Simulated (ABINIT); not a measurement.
# SnSe2 (P-3m1): G0W0 in ABINIT against the wavefunction cutoff in GW, part 2 of 2

How does the gap of SnSe2 (P-3m1) converge in the wavefunction cutoff in GW?

ABINIT 10.8.3; PBE and many-body steps on it, plane waves. Known limits of the many-body steps: not at the basis limit; exchange with frozen shells missing; no spin-orbit coupling; coarse k mesh.

So far. Step 2 (Screening, 3×3×2 mesh, 112 bands, screening to 130.6 eV): Local fields lower ε∞ by 12 %. On a Γ-centred mesh this coarse the value itself is usually too large, while a short band sum pulls it down. Step 5 (19.5 Ha): The gap on the mesh goes from 1.06 eV to 1.88 eV, a correction of +0.82 eV.

## (7) 29.2 Ha

This step: G0W0 on PBE, plane waves, norm-conserving pseudopotentials.

run.abi reads:

```
acell 3*1.0 Angstrom
rprim 
  3.810999999987 0.000000000003 0.000000000000
  -1.905499999996 3.300422813810 0.000000000000
  0.000000000000 0.000000000000 6.136000000000
ntypat 2
znucl 50 34
natom 3
typat 1 2 2
xred 
  0.000000000000 0.000000000000 0.000000000000
  0.333333333333 0.666666666667 0.249000000000
  0.666666666667 0.333333333333 0.751000000000
pp_dirpath "pseudos"
pseudos "Sn.upf, Se.upf"
ecut 39
ngkpt 3 3 2
nshiftk 1
shiftk 0 0 0
kptopt 1
chksymbreak 0
istwfk *1
occopt 1
irdwfk 1
optdriver 4
nband 112
gwcalctyp 0
ecutsigx 29.2
symsigma 1
nkptgw 1
kptgw 
  0.0000000000 0.0000000000 0.0000000000
bdgw 
  21 25
ecuteps 4.8
irdscr 1
ppmodel 1
ecutwfn 29.2
indata_prefix "in"
outdata_prefix "out"
tmpdata_prefix "tmp"
```

Command:

```bash
OMP_NUM_THREADS=1 mpirun -n 8 abinit run.abi > log
```

The program printed:

```text
.Version 10.8.3 of ABINIT. v10.8.2 released Aug 2026.

 Symmetries : space group P-3 m 1 (#164); Bravais hP (primitive hexag.)
[... echo of the input left out ...]
== DATASET  1 ==================================================================
-   mpi_nproc: 8, omp_nthreads: 1 (-1 if OMP is not activated)

--- !DatasetInfo
iteration_state: {dtset: 1, }
dimensions: {natom: 3, nkpt: 6, mband: 112, nsppol: 1, nspinor: 1, nspden: 1, mpw: 3959, }
cutoff_energies: {ecut:  29.2, pawecutdg:  -1.0, }
[...]
23   3.798 -14.046 -17.403   2.249   0.787  -0.271 -14.917  -0.872   2.926
       24   4.861 -13.166 -10.116  -3.112   0.804  -0.244 -13.216  -0.050   4.811
       25   6.747 -11.001  -7.087  -3.874   0.809  -0.236 -10.969   0.032   6.779

== END DATASET(S) ==============================================================
================================================================================

 -outvars: echo values of variables after computation  --------
           etotal      0.0000000000E+00
            nband         112
             nkpt           6
          spgroup         164
 [... the other variables as echoed above ...]

 Calculation completed.
```

The job ended after 6.2 s (8 MPI ranks of Arm Neoverse N1, shared host; peak memory 1 GiB).

This step gave:

- G0W0 gap on the points computed: 1.885 eV
- starting gap on the mesh: 1.063 eV
- k of the valence top: 0, 0, 0
- k of the conduction bottom: 0, 0, 0
- least direct G0W0 gap on the computed points: 1.885 eV

Against the run before, the gap moves by +0.004 eV.

## (8) Screening, 3×3×2 mesh, 112 bands, screening to 130.6 eV

This step: RPA screening on PBE, plane waves, norm-conserving pseudopotentials.

Edit run.abi of step 7 so:

```diff
@@ -24,16 +24,8 @@
 irdwfk 1
-optdriver 4
+optdriver 3
 nband 112
-gwcalctyp 0
-ecutsigx 29.2
-symsigma 1
-nkptgw 1
-kptgw 
-  0.0000000000 0.0000000000 0.0000000000
-bdgw 
-  21 25
 ecuteps 4.8
-irdscr 1
-ppmodel 1
-ecutwfn 29.2
+inclvkb 2
+awtr 1
+symchi 1
 indata_prefix "in"
```

The program printed:

```text
.Version 10.8.3 of ABINIT. v10.8.2 released Aug 2026.

 Symmetries : space group P-3 m 1 (#164); Bravais hP (primitive hexag.)
[... echo of the input left out ...]
== DATASET  1 ==================================================================
-   mpi_nproc: 8, omp_nthreads: 1 (-1 if OMP is not activated)

--- !DatasetInfo
iteration_state: {dtset: 1, }
dimensions: {natom: 3, nkpt: 6, mband: 112, nsppol: 1, nspinor: 1, nspden: 1, mpw: 6092, }
cutoff_energies: {ecut:  39.0, pawecutdg:  -1.0, }
[...]
--------------------------------------------------------------------------------
[... chi0 elements left out ...]
 For q-point:  0.000010 0.000020 0.000030
  dielectric constant =  20.1596
  dielectric constant without local fields =  23.0074

  Average fulfillment of the sum rule on Im[epsilon] for q-point    1 :     54.59  [%]
[... wings left out ...]
  q-point number  2        q = ( 0.333333, 0.000000, 0.000000) [r.l.u.]
--------------------------------------------------------------------------------
[... chi0 elements left out ...]
  Average fulfillment of the sum rule on Im[epsilon] for q-point    2 :     60.07  [%]

 [... 4 further q-points ...]
```

It took 29 s on 8 MPI ranks; peak memory 1.5 GiB.

This step gave:

```
ε∞ with local fields, on this mesh, along the program's q direction : 20.16
the same without local fields                                       : 23.01
plasma frequency                                                    : 28.67 eV
plane waves in the screening matrix                                 : 263
```

## (9) 39 Ha

This step: G0W0 on PBE, plane waves, norm-conserving pseudopotentials.

Edit run.abi of step 8 so:

```diff
@@ -24,8 +24,15 @@
 irdwfk 1
-optdriver 3
+optdriver 4
 nband 112
+gwcalctyp 0
+ecutsigx 39
+symsigma 1
+nkptgw 1
+kptgw 
+  0.0000000000 0.0000000000 0.0000000000
+bdgw 
+  21 25
 ecuteps 4.8
-inclvkb 2
-awtr 1
-symchi 1
+irdscr 1
+ppmodel 1
 indata_prefix "in"
```

The program printed:

```text
.Version 10.8.3 of ABINIT. v10.8.2 released Aug 2026.

 Symmetries : space group P-3 m 1 (#164); Bravais hP (primitive hexag.)
[... echo of the input left out ...]
== DATASET  1 ==================================================================
-   mpi_nproc: 8, omp_nthreads: 1 (-1 if OMP is not activated)

--- !DatasetInfo
iteration_state: {dtset: 1, }
dimensions: {natom: 3, nkpt: 6, mband: 112, nsppol: 1, nspinor: 1, nspden: 1, mpw: 6092, }
cutoff_energies: {ecut:  39.0, pawecutdg:  -1.0, }
[...]
23   3.798 -14.046 -17.403   2.249   0.787  -0.271 -14.918  -0.871   2.927
       24   4.861 -13.167 -10.116  -3.112   0.804  -0.244 -13.216  -0.049   4.812
       25   6.747 -11.004  -7.092  -3.874   0.809  -0.237 -10.973   0.030   6.777

== END DATASET(S) ==============================================================
================================================================================

 -outvars: echo values of variables after computation  --------
           etotal      0.0000000000E+00
            nband         112
             nkpt           6
          spgroup         164
 [... the other variables as echoed above ...]

 Calculation completed.
```

Run time: 7 s. Hardware: 8 MPI ranks; peak memory 1.3 GiB; 56 s of CPU time.

This step gave:

```yaml
g0w0_gap_on_the_points_computed: 1.885 eV
starting_gap_on_the_mesh: 1.063 eV
k_of_the_valence_top: 0, 0, 0
k_of_the_conduction_bottom: 0, 0, 0
least_direct_g0w0_gap_on_the_computed_points: 1.885 eV
```

Against the run before, the gap moves by +0.000 eV.

## (10) The runs together

Times are wall times on 8 MPI ranks of Arm Neoverse N1, shared host, good to a factor of about two. A run's time includes the screening step that it read.

| run | mesh | bands | screening cutoff (eV) | DFT gap (eV) | gap on the mesh (eV) | direct (eV) | ε∞ used | time |
| --- | --- | --- | --- | --- | --- | --- | --- | --- |
| 11.7 Ha | 3×3×2 | 112 | 130.6 | 1.063 | 1.828 | 1.828 | 20.26 | 18 s |
| 19.5 Ha | 3×3×2 | 112 | 130.6 | 1.063 | 1.881 | 1.881 | 20.38 | 23 s |
| 29.2 Ha | 3×3×2 | 112 | 130.6 | 1.063 | 1.885 | 1.885 | 20.18 | 30 s |
| 39 Ha | 3×3×2 | 112 | 130.6 | 1.063 | 1.885 | 1.885 | 20.16 | 36 s |

## (11) Outcome

| Quantity | Value |
| --- | --- |
| 11.7 Ha | 1.828 eV |
| 19.5 Ha | 1.881 eV |
| 29.2 Ha | 1.885 eV |
| 39 Ha | 1.885 eV |
| known limits | not at the basis limit; exchange with frozen shells missing; no spin-orbit coupling; coarse k mesh |

In words: The setting moved: wavefunction cutoff in GW. From 11.7 Ha to 39 Ha the gap moves by +0.06 eV. It holds to 0.03 eV from 19.5 Ha on. Bands and screening cutoff are coupled, so a series along one setting does not show full convergence. The exchange cutoff follows the wavefunction cutoff here. Bands and cutoff are finite, so the gap is not at the basis limit. The miss can reach some tenths of an eV and take either sign; the mesh is an error of its own. In the G0W0 runs levels were corrected at 1 k point alone, so a gap called «on the mesh» is the least over those, and an edge elsewhere would be missed. The 3×3×2 mesh is coarse for this cell, which bears on the long-range parts of exchange and screening. The norm-conserving file of at least one element keeps a d shell over frozen s and p shells of the same row. Exchange with those shells is missing from the self-energy, an error of 0.3 to 0.9 eV in cases checked, whose sign depends on which edge lies on those atoms. The many-body steps are scalar-relativistic: spin-orbit coupling is not in them.

[Paths, hosts, dates, memory and timing lines, banners, echoed tables and standing remarks are left out of the program output.]

[Logs are printed without paths, hosts, clocks, repeated set-up lines and the standing remarks that a program may print on its own settings, such as how far it seeks lower states.]

[Runs of the session that timed out or met a known fault of the program may be left out.]

[Hosts, paths, dates, database ids (printed as entryN), source tags and the programs' standing remarks are cut or masked in the printed files.]

[G0W0 gaps are taken among the corrected bands and points alone; a level outside them can change the order at an edge.]

[Where the unnamed code stands beside ABINIT at settings called matched, ABINIT's density can come from a denser mesh and the files from another edition; pairs whose starting gaps differed by over 0.03 eV were left out, so agreement reads better than it is.]
